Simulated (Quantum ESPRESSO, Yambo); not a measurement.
A series of runs on NbInO4 (P2/c).

```xyz
12
Lattice="4.8355 0.0000 0.0000 0.0000 5.7709 0.0000 -0.1014 0.0000 5.1430" Properties=species:S:1:pos:R:3 pbc="T T T"
Nb   -0.0254    1.0084    1.2857
Nb   -0.0761    4.7625    3.8572
In    2.3924    3.9172    1.2857
In    2.3417    1.8537    3.8572
O     1.1713    3.5847    4.6328
O     3.5121    3.5847    3.0817
O     3.5628    2.1862    0.5102
O     1.2220    2.1862    2.0613
O     0.9847    5.1700    2.2426
O     3.8001    5.1700    0.3289
O     3.7493    0.6009    2.9004
O     0.9340    0.6009    4.8141
```

Geometry: measured (diffraction); atoms relaxed with LDA. The runs that relaxed it are not among those shown.

G0W0 on LDA (4×2×2 mesh, Godby-Needs plasmon pole) with the bands raised and the other setting held. Program: Yambo 5.3.0.

```csv
run,1000 / bands,G0W0 gap (eV)
"336 bands, screening to 88.4 eV",2.976,4.927
"187 bands, screening to 88.4 eV",5.348,5.076
"128 bands, screening to 88.4 eV",7.812,5.255
"92 bands, screening to 88.4 eV",10.87,5.506
"74 bands, screening to 88.4 eV",13.51,5.861
```

Fit the values against 1000 / bands by a straight line and predict the withheld run, 257 bands, screening to 88.4 eV (1000 / bands = 3.891). How good is the prediction?

Least squares: the means are x = 8.104 and y = 5.325 eV; Σ(x − x̄)(y − ȳ) = 6.147 and Σ(x − x̄)² = 70.89, so the slope is 0.08671.

G0W0: 4.622 +0.0867 x eV, with an r.m.s. residual of 0.049 eV. It predicts 4.960 eV; the run gave 4.977 eV, a miss of +0.017 eV, 2 % of the range of the series. The prediction is good.

With all rows in place the slope between neighbours lies between +0.055 and +0.1343, so the series is no line and its intercept is not to be trusted; the two rows nearest to it give 4.763 eV.

Bands and cutoff are coupled, so one setting never gives the basis limit.

Limits: not at the basis limit; no spin-orbit coupling; coarse k mesh.

Measured cost of this study's runs, whether or not they are used above (LDA, NbInO4, 12 atoms, cutoff 80 Ry), on shared hosts:

| program | run | k-mesh | bands | screening cutoff | frequencies | hardware | runs | wall time |
| --- | --- | --- | --- | --- | --- | --- | --- | --- |
| Quantum ESPRESSO's pw.x | SCF | 4×4×4 | – | – | – | 8 MPI ranks of Arm Neoverse V2 | 1 | 1.7 min |
| Quantum ESPRESSO's pw.x | bands at fixed density | – | – | – | – | 8 MPI ranks of Arm Neoverse V2 | 1 | 38 s |
| Quantum ESPRESSO's pw.x | states at fixed density | 2×1×1 to 6×4×6 | 128 to 336 | – | – | 8 MPI ranks of Arm Neoverse V2 | 5 | 6.9 s to 2 min each |

Each time is that of one step. Some steps read the files of earlier runs, which need not all be listed here.

[Paths, hosts, dates, memory and timing lines, banners, echoed tables and standing remarks are left out of the program output.]

[Logs are printed without paths, hosts, clocks, repeated set-up lines and the standing remarks that a program may print on its own settings, such as how far it seeks lower states.]

[Runs of the session that timed out or met a known fault of the program may be left out.]

[Hosts, paths, dates, database ids (printed as entryN), source tags and the programs' standing remarks are cut or masked in the printed files.]

[This study's Quantum ESPRESSO runs used version 7.5.]
